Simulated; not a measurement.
## Bi_C in SiC (P6_3mc), charge −1

Wanted: the geometry of Bi_C at charge −1 in SiC (P6_3mc), and the states that it brings. We take a cell of 108 host atoms with 1 C taken out and 1 Bi put in.

Method: plane-wave PAW DFT, r2SCAN; relaxation and single points of a defect supercell at fixed charge in a uniform background.

## Step 1: Starting point

The cell holds 108 atoms: 54 Si, 53 C and 1 Bi. Its edges and angles: a = 9.236 Å, b = 9.236 Å, c = 15.108 Å, α = 90.0°, β = 90.0°, γ = 120.0°. It derives from SiC (space group P6_3mc). Nearest the centre at fractional (0.556, 0.444, 0.542): Bi59 at 0.00 Å, Si89 at 1.89 Å, Si53 at 1.89 Å, Si101 at 1.89 Å, Si51 at 1.89 Å, C23 at 3.08 Å, C47 at 3.08 Å, C11 at 3.08 Å. The cell carries charge −1.

Screening for the image-charge correction: ε∞ = (7.09, 7.09, 7.35), ε0 = (10.43, 10.43, 10.95), computed on the host (DFPT, PBEsol, on the r2SCAN cell), and a cell off the functional's own equilibrium shifts the ionic part.

The cell's shortest repeat is 9.2 Å.

## Step 2: Relaxation, r2SCAN

Random displacements of about 0.05 Å break the site symmetry at the start, so that the relaxation can reach a distorted minimum if there is one. Forces are taken at one point at (¼, ¼, ¼). The cell holds 1 electron more than the neutral one, with a uniform background that keeps it neutral on the whole.

Contents of qm1.relax/input.yaml:

```yaml
crystal:
  lattice:
    - [3.07866498, 0.0, 0.0]
    - [-1.53933249, 2.66620208, 0.0]
    - [0.0, 0.0, 15.1078644]
  atoms:
    - { symbol: Si, position: [0.33333333, 0.66666667, 0.8329854] }
    - { symbol: Si, position: [0.66666667, 0.33333333, 0.3329854] }
    - { symbol: Si, position: [0.66666667, 0.33333333, 0.66650102] }
    - { symbol: Si, position: [0.33333333, 0.66666667, 0.16650102] }
    - { symbol: Si, position: [0.0, 0.0, 0.49972248] }
    - { symbol: Si, position: [0.0, 0.0, 0.99972248] }
    - { symbol: C, position: [0.0, 0.0, 0.87436694] }
    - { symbol: C, position: [0.0, 0.0, 0.37436694] }
    - { symbol: C, position: [0.33333333, 0.66666667, 0.70799668] }
    - { symbol: C, position: [0.66666667, 0.33333333, 0.20799668] }
    - { symbol: C, position: [0.66666667, 0.33333333, 0.54152848] }
    - { symbol: C, position: [0.33333333, 0.66666667, 0.04152848] }
  supercell: [3, 3, 1]
  defects: [{ substitution: { at: 58, symbol: Bi } }]
total_charge: -1
basis:
  ecutwfc: 500
  xc_grid: 2
hamiltonian:
  xc: r2scan
  pseudopotentials: { kind: paw, paw: { folder: soft_1 } }
kpoints:
  mp_grid: { grid: [1, 1, 1], shift: [0.25, 0.25, 0.25] }
scf:
  occupations: { method: fixed }
  max_iter: 80
output:
  forces: true
  charged_corrections:
    epsilon: [7.09, 7.09, 7.35]
    static_epsilon: [10.43, 10.43, 10.95]
relax:
  f_tol: 0.02
  max_steps: 80
  random_displacement: { amplitude: 0.05, seed: 9023 }
checkpoint:
  write: "../qm1.relax.run"
  compress: false
  write_wavefunctions: true
  write_every: 100000
```

The run is started by

```
$ dft run input.yaml --threads 8 --pin off --max-ram 15073MiB --backend cpu --events-out ev --progress --plain --runs-dir out
```

Numbers of over 12 decimals in the logs are rounded to 6 here.

The program printed:

```text
[... repeated set-up lines and file paths are left out, and long positions are rounded to six places ...]
Engine: dft, aarch64-unknown-linux-gnu
Pseudopotentials: kind: paw
Pseudopotential: Si, paw, valence charge 4, recommended cutoff 500 eV (meta_gga), soft_1/Si.paw
Pseudopotential: C, paw, valence charge 4, recommended cutoff 500 eV (meta_gga), soft_1/C.paw
Pseudopotential: Bi, paw, valence charge 15, recommended cutoff 500 eV (meta_gga), soft_1/Bi.paw
Functional definition: r2SCAN
  parameter k0 = 0.174
  parameter k1 = 0.065
  parameter a1 = 4.9479
  exchange = r2scan_x(k0 = k0, k1 = k1, a1 = a1)
  correlation = r2scan_c
Crystal: 108 atoms, lattice volume = 1116.095 Å³
Basis set: ecut = 500 eV, 28399 PW (Γ), exchange–correlation on 144×144×240 points (8 copies of the dense FFT grid, shifted against one another)
Bands: 330, of which v1, the nominal top of the filled ones, is band 222 counted from 1 (221 counted from 0)
Symmetry: 1 space group operations
k-points: 1
Non-local potential: Si, projectors of the file, l = 0: 2, l = 1: 2, l = 2: 1
Non-local potential: C, projectors of the file, l = 0: 2, l = 1: 2, l = 2: 1
Non-local potential: Bi, projectors of the file, l = 0: 2, l = 1: 2, l = 2: 2, l = 3: 1
PAW form: soft (Blöchl's): semilocal exchange-correlation on the pseudo side does not see the compensation charge
PAW frozen core: Si, regenerated for the run's functional (the file was generated under x = pbe(κ = 0.804, μ = 0.219515), c = pbe(β = 0.066725))
PAW frozen core: C, regenerated for the run's functional (the file was generated under x = pbe(κ = 0.804, μ = 0.219515), c = pbe(β = 0.066725))
PAW frozen core: Bi, regenerated for the run's functional (the file was generated under x = pbe(κ = 0.804, μ = 0.219515), c = pbe(β = 0.066725))
PAW one-centre angular grid: Si, 302 points (default); XC on 160 Gauss nodes
PAW one-centre angular grid: C, 302 points (default); XC on 219 of its mesh's 2255 points in the sphere
PAW one-centre angular grid: Bi, 590 points (default); XC on 160 Gauss nodes
Initial density: superposition of atomic densities (chi_scale 0.1, normalization cell, long waves kept (reshape's long-wave potential 0.31 eV rms))
Initial wavefunctions: pseudopotential atomic-orbital guess
Functional: x = r2scan, c = r2scan; τ floored in thin density (d = 2e-4 eV/Å³)
SCF iter   1: F=—  HF=-60307.955750 eV  |F-HF|=—  |Δ(HF+E_count)|=         —  Δρ=1.30e-1  dr2=2.31e2  dr2_τ=2.71e1  ethr=3.10e-3  ⟨swp⟩=6.0  Hψ=1343  notcnv=0  defer=104
preconditioner: auto → Resta (q_TF=auto, 2.340 Å⁻¹)  ε∞=3.9  [insulator: Δε(μ)=0.163 eV  Ē_g=13.676 eV  n_scr=244 (ndim 8)  ℏωp=23.2 eV  f_vac=0.000  ε∞_Penn≈3.9]
SCF iter   2: F=—  HF=-60251.507048 eV  |F-HF|=—  |Δ(HF+E_count)|=    5.64e1  Δρ=4.86e-2  dr2=2.44e1  dr2_τ=2.61e0  ethr=3.10e-3  ⟨swp⟩=4.0  Hψ=686  notcnv=0  defer=105
SCF iter   3: F=—  HF=-60253.046691 eV  |F-HF|=—  |Δ(HF+E_count)|=    1.54e0  Δρ=1.81e-2  dr2=2.40e0  dr2_τ=8.35e-2  ethr=3.10e-3  ⟨swp⟩=2.0  Hψ=506  notcnv=0  defer=105
SCF iter   4: F=—  HF=-60253.550005 eV  |F-HF|=—  |Δ(HF+E_count)|=   5.03e-1  Δρ=1.73e-3  dr2=3.55e-2  dr2_τ=2.96e-3  ethr=5.41e-4  ⟨swp⟩=3.0  Hψ=448  notcnv=0  defer=105
SCF iter   5: F=—  HF=-60253.553932 eV  |F-HF|=—  |Δ(HF+E_count)|=   3.93e-3  Δρ=5.13e-4  dr2=1.28e-2  dr2_τ=2.28e-4  ethr=7.99e-6  ⟨swp⟩=5.0  Hψ=459  notcnv=0  defer=106
SCF iter   6: F=—  HF=-60253.553481 eV  |F-HF|=—  |Δ(HF+E_count)|=   4.51e-4  Δρ=2.07e-4  dr2=3.60e-3  dr2_τ=3.29e-5  ethr=2.87e-6  ⟨swp⟩=4.0  Hψ=358  notcnv=0  defer=106
SCF iter   7: F=—  HF=-60253.552836 eV  |F-HF|=—  |Δ(HF+E_count)|=   6.44e-4  Δρ=8.94e-5  dr2=3.91e-4  dr2_τ=5.03e-6  ethr=8.11e-7  ⟨swp⟩=2.0  Hψ=358  notcnv=0  defer=106
SCF iter   8: F=—  HF=-60253.552821 eV  |F-HF|=—  |Δ(HF+E_count)|=   1.53e-5  Δρ=3.53e-5  dr2=1.59e-5  dr2_τ=4.52e-7  ethr=8.81e-8  ⟨swp⟩=3.0  Hψ=352  notcnv=0  defer=106
SCF iter   9: F=-60253.552825 eV  HF=-60253.552825 eV  |F-HF|=2.06e-7  |Δ(HF+E_count)|=   4.23e-6  Δρ=8.55e-6  dr2=1.13e-6  dr2_τ=8.22e-8  ethr=2.25e-9  ⟨swp⟩=6.0  Hψ=997  notcnv=0
SCF 1 converged in 9 iterations: F = -60253.552825 eV  dr2 = 1.13e-6
  greatest PAW one-centre occupation: 0.988 electrons in one spin orbital (limit 2), on the Bi atom at site 58 (counted from 0), in its partial waves of l = 2
relax step   1: F+E_penalty+E_count = -60253.55282522 eV  Δ(F+E_penalty+E_count) = +0.000e0 eV  max|allowed force component| = 2.817e1 eV/Å  Δτ_max = 0.0000 Å  (9 SCF iters, dr2 threshold 1.00e-5 eV, accepted)
[... the SCF cycles and remarks between the steps are left out from here to the last step ...]
relax step   2: F+E_penalty+E_count = -60267.11187934 eV  Δ(F+E_penalty+E_count) = -1.356e1 eV  max|allowed force component| = 1.092e1 eV/Å  Δτ_max = 0.1949 Å  (6 SCF iters, dr2 threshold 1.00e-4 eV, accepted)
relax step   3: F+E_penalty+E_count = -60274.07135097 eV  Δ(F+E_penalty+E_count) = -6.959e0 eV  max|allowed force component| = 3.408e0 eV/Å  Δτ_max = 0.1991 Å  (6 SCF iters, dr2 threshold 1.00e-4 eV, accepted)
relax step   4: F+E_penalty+E_count = -60275.16669797 eV  Δ(F+E_penalty+E_count) = -1.095e0 eV  max|allowed force component| = 7.820e-1 eV/Å  Δτ_max = 0.1982 Å  (6 SCF iters, dr2 threshold 1.00e-4 eV, accepted)
relax step   5: F+E_penalty+E_count = -60275.19166336 eV  Δ(F+E_penalty+E_count) = -2.497e-2 eV  max|allowed force component| = 7.837e-1 eV/Å  Δτ_max = 0.1215 Å  (6 SCF iters, dr2 threshold 3.82e-5 eV, accepted)
relax step   6: F+E_penalty+E_count = -60275.28383263 eV  Δ(F+E_penalty+E_count) = -9.217e-2 eV  max|allowed force component| = 3.784e-2 eV/Å  Δτ_max = 0.0623 Å  (5 SCF iters, dr2 threshold 3.84e-5 eV, accepted)
relax step   7: F+E_penalty+E_count = -60275.28384698 eV  Δ(F+E_penalty+E_count) = -1.435e-5 eV  max|allowed force component| = 3.732e-2 eV/Å  Δτ_max = 0.0000 Å  (4 SCF iters, accepted)
SCF iter   1: F=—  HF=-60275.284714 eV  |F-HF|=—  |Δ(HF+E_count)|=         —  Δρ=1.47e-4  dr2=3.13e-4  dr2_τ=2.65e-4  ethr=5.06e-7  ⟨swp⟩=5.0  Hψ=628  notcnv=0  defer=106
SCF iter   2: F=—  HF=-60275.284719 eV  |F-HF|=—  |Δ(HF+E_count)|=   4.84e-6  Δρ=7.54e-5  dr2=6.40e-5  dr2_τ=6.64e-7  ethr=7.06e-8  ⟨swp⟩=3.0  Hψ=560  notcnv=0  defer=106
SCF iter   3: F=—  HF=-60275.284259 eV  |F-HF|=—  |Δ(HF+E_count)|=   4.60e-4  Δρ=2.71e-5  dr2=1.27e-5  dr2_τ=1.99e-7  ethr=1.44e-8  ⟨swp⟩=2.0  Hψ=350  notcnv=0  defer=102
SCF iter   4: F=—  HF=-60275.284258 eV  |F-HF|=—  |Δ(HF+E_count)|=   5.90e-7  Δρ=6.71e-6  dr2=5.95e-7  dr2_τ=3.58e-8  ethr=2.86e-9  ⟨swp⟩=2.0  Hψ=361  notcnv=0  defer=102
SCF iter   5: F=-60275.284258 eV  HF=-60275.284258 eV  |F-HF|=2.65e-8  |Δ(HF+E_count)|=   1.29e-7  Δρ=2.34e-6  dr2=8.60e-8  dr2_τ=2.48e-9  ethr=2.25e-11  ⟨swp⟩=5.0  Hψ=1148  notcnv=0
SCF 8 converged in 5 iterations: F = -60275.284258 eV  dr2 = 8.60e-8
relax step   8: F+E_penalty+E_count = -60275.28425838 eV  Δ(F+E_penalty+E_count) = -4.114e-4 eV  max|allowed force component| = 1.735e-2 eV/Å  Δτ_max = 0.0022 Å  (5 SCF iters, accepted)
NSCF: frozen V_eff on 1 k-points
the band table was solved once a step of the walk had ended and its energy, with any forces and stress, was formed, with the checks that follow a solve (1741 applications of the Hamiltonian). They found nothing against the state; [...]
iter 1 solved again at ethr=1.93e-11 eV; its pass at ethr=3.10e-3 eV (dr2=8.58e-8 eV) is discarded
SCF iter   1: F=—  HF=-60275.284258 eV  |F-HF|=—  |Δ(HF+E_count)|=         —  Δρ=2.34e-6  dr2=8.60e-8  dr2_τ=2.48e-9  ethr=1.93e-11  ⟨swp⟩=1.0  Hψ=917  notcnv=0
SCF iter   2: F=-60275.284258 eV  HF=-60275.284258 eV  |F-HF|=7.73e-9  |Δ(HF+E_count)|=   6.78e-9  Δρ=1.33e-6  dr2=1.42e-8  dr2_τ=4.32e-10  ethr=1.93e-11  ⟨swp⟩=4.0  Hψ=748  notcnv=0
SCF 9 converged in 2 iterations: F = -60275.284258 eV  dr2 = 1.42e-8
NSCF: frozen V_eff on 1 k-points
the band table was solved once a step of the walk had ended and its energy, with any forces and stress, was formed, with the checks that follow a solve (1061 applications of the Hamiltonian). They found nothing against the state; [...]
SCF converged after 2 iterations
Free energy (F): -60275.284258 eV
Harris-Foulkes:  -60275.284258 eV  (|F-HF|=7.73e-9)
Internal energy: -60275.284258 eV  (E = F + TS)
E sigma→0 (E₀):  -60275.284258 eV
Fermi energy:    12.078771 eV
--- Per-component energies (eV) ---
  E_band       = 1386.752203
  E_kinetic    = 7444.202727
  E_local      = -6467.819849  (includes V_loc(G=0)·N_el)
  E_nonlocal   = 2777.145910
  E_hartree    = 2308.297792
  E_xc         = -5597.493151
  E_vxc        = -6476.535867  (∫ρ·V_xc dr)
  E_paw        = -44068.745242  (= ΣΔE_a)
  E_vpaw       = -811.059759  (= ΣTr[D̂ρ^β])
  E_aug_tail   = 0.000941  (compensation charges beyond the density's cutoff)
  E_vtau       = 304.222730  (kinetic-family band-sum trace: ∫τ·v_τ [+ j·A + Jᵃ·Aᵃ] dr)
  E_ewald      = -16666.308345
  E_core_change = -4.565042  (= ΣΔE_core)
  E_smearing   = -0.000000  (= −TS)
  E_closure    = 0.000000  (closes the sum)
  E_deformation_potential = -18.432702  (in the stress; not in F)
  Σ components = -60275.284258   (vs F -60275.284258, Δ=0.00e0)
--- Forces (eV/Å), atoms counted from 1 ---
  atom   1  Si    -0.00217854    -0.00045821     0.00172660
  atom   2  Si     0.00113406     0.00093757    -0.00088132
  [... 8 atoms left out ...]
  atom  11  C      0.00226812    -0.00128294    -0.00256986
  [... 11 atoms left out ...]
  atom  23  C      0.00082083     0.00025456    -0.00014023
  [... 23 atoms left out ...]
  atom  47  C     -0.00443571     0.00231214    -0.00255626
  [... 3 atoms left out ...]
  atom  51  Si    -0.00690588     0.00407957    -0.01767191
  [... 1 atom left out ...]
  atom  53  Si     0.00413635     0.00209778     0.01059796
  [... 5 atoms left out ...]
  atom  59  Bi    -0.00389478     0.00543221     0.00720893
  [... 11 atoms left out ...]
  atom  71  C      0.00054762    -0.00043515    -0.00012792
  [... 17 atoms left out ...]
  atom  89  Si     0.00499853    -0.00307815     0.01032377
  [... 11 atoms left out ...]
  atom 101  Si     0.00029622    -0.01136328     0.00912853
  [... 5 atoms left out ...]
  atom 107  C      0.00289455    -0.00238950    -0.00060286
  [... 1 atom left out ...]
  max |Σ_I F_I| component: 4.13e-2 eV/Å
--- Charged-cell corrections in eV (Makov–Payne, q = -1.000 e, ε = [10.430, 10.430, 10.950]) ---
  F (periodic)     = -60275.284258  (uncorrected; the corrections below are reported, never added to it)
  E_corr1          = +0.166523  (monopole, q²α_M/2ε̄L, of the cell on which ε is isotropic)
  F Makov-Payne    = -60275.117736  (F + E_corr1; no measured alignment; for a localised charge, not one spread in a band: unchecked)
  no potential alignment in this run, which stands beside a crystal: run the host's input off dft write-host-input, and read the two finished runs by dft place-levels (neither reads a slab, a wire or a sheet, whose cell leaves a vacuum)
--- Band table (eV) ---
  k-point 0: bands = ["-12.1055", "-12.0931", "-12.0921", "-11.9409", [... 322 left out ...] "18.4178", "18.4624", "18.5088", "18.5312"]
--- Relaxed structure (8 steps of the walk, 8 accepted, 0 SCFs on fresh bases) ---
  F+E_penalty+E_count = -60275.28425838 eV   max|allowed force component| = 1.735e-2 eV/Å
  atoms:
    - { symbol: Si, position: [0.112282, 0.220960, 0.833199] }
    - { symbol: Si, position: [0.219390, 0.110126, 0.329421] }
    [... 8 atoms left out ...]
    - { symbol: C, position: [0.215590, 0.103092, 0.542791] }
    [... 11 atoms left out ...]
    - { symbol: C, position: [0.215553, 0.446097, 0.542310] }
    [... 23 atoms left out ...]
    - { symbol: C, position: [0.553336, 0.104384, 0.541837] }
    [... 3 atoms left out ...]
    - { symbol: Si, position: [0.556196, 0.444020, 0.704455] }
    [... 1 atom left out ...]
    - { symbol: Si, position: [0.277483, 0.305043, 0.488903] }
    [... 5 atoms left out ...]
    - { symbol: Bi, position: [0.552360, 0.448132, 0.546720] }
    [... 11 atoms left out ...]
    - { symbol: C, position: [0.554091, 0.784606, 0.542278] }
    [... 17 atoms left out ...]
    - { symbol: Si, position: [0.688979, 0.310594, 0.489912] }
    [... 11 atoms left out ...]
    - { symbol: Si, position: [0.695551, 0.723093, 0.488943] }
    [... 5 atoms left out ...]
    - { symbol: C, position: [0.897340, 0.784553, 0.542870] }
    [... 1 atom left out ...]
```

Elapsed: 2 min, on 8 threads of Arm Neoverse V2, shared host; peak memory 3.2 GiB; 15 min of CPU time.

Step by step:

```
step  energy less that of the first step (eV)  largest force component (eV/Å)
   1                                   0.0000                         28.1660
   2                                 -13.5591                         10.9188
   3                                 -20.5185                          3.4080
   4                                 -21.6139                          0.7820
   5                                 -21.6388                          0.7837
   6                                 -21.7310                          0.0378
   7                                 -21.7310                          0.0373
   8                                 -21.7314                          0.0174
```

The atoms that moved most (Å, from the sites as typed, ahead of the random displacement, the mean shift of all atoms taken out):

```
 atom      dx      dy      dz  length
 Si51   0.010  -0.005   0.569   0.569
Si101   0.008   0.450  -0.167   0.480
 Si53  -0.383  -0.228  -0.168   0.476
 Si89   0.313  -0.183  -0.152   0.393
  C93   0.072   0.030   0.093   0.122
  C45   0.010  -0.076   0.094   0.122
 C104  -0.013   0.064  -0.097   0.117
  C57  -0.055   0.030   0.097   0.115
```

The largest force component ends at 0.0174 eV/Å, within the tolerance of 0.02 eV/Å. The energy fell by 21.73 eV, counted from the randomly displaced start.

Neighbours of Bi59 at the end:

```
 atom  distance (Å)
 Si89         2.355
 Si53         2.366
Si101         2.367
 Si51         2.384
  C71         3.100
  C23         3.102
  C57         3.104
 C107         3.148
  C11         3.150
  C93         3.156
  C45         3.158
  C95         3.178
  C47         3.180
```

[end of part 1 of 2]

[Logs are printed without paths, hosts, clocks, repeated set-up lines and the standing remarks that a program may print on its own settings, such as how far it seeks lower states.]

[Hosts, paths, dates, database ids (printed as entryN), source tags and the programs' standing remarks are cut or masked in the printed files.]

[A defect's name tells the site on which it was built; relaxed atoms can leave that site.]

[For some hosts the program warned that the k-mesh of the response run may be too coarse for force constants and the static dielectric constant; such warnings are not shown here.]
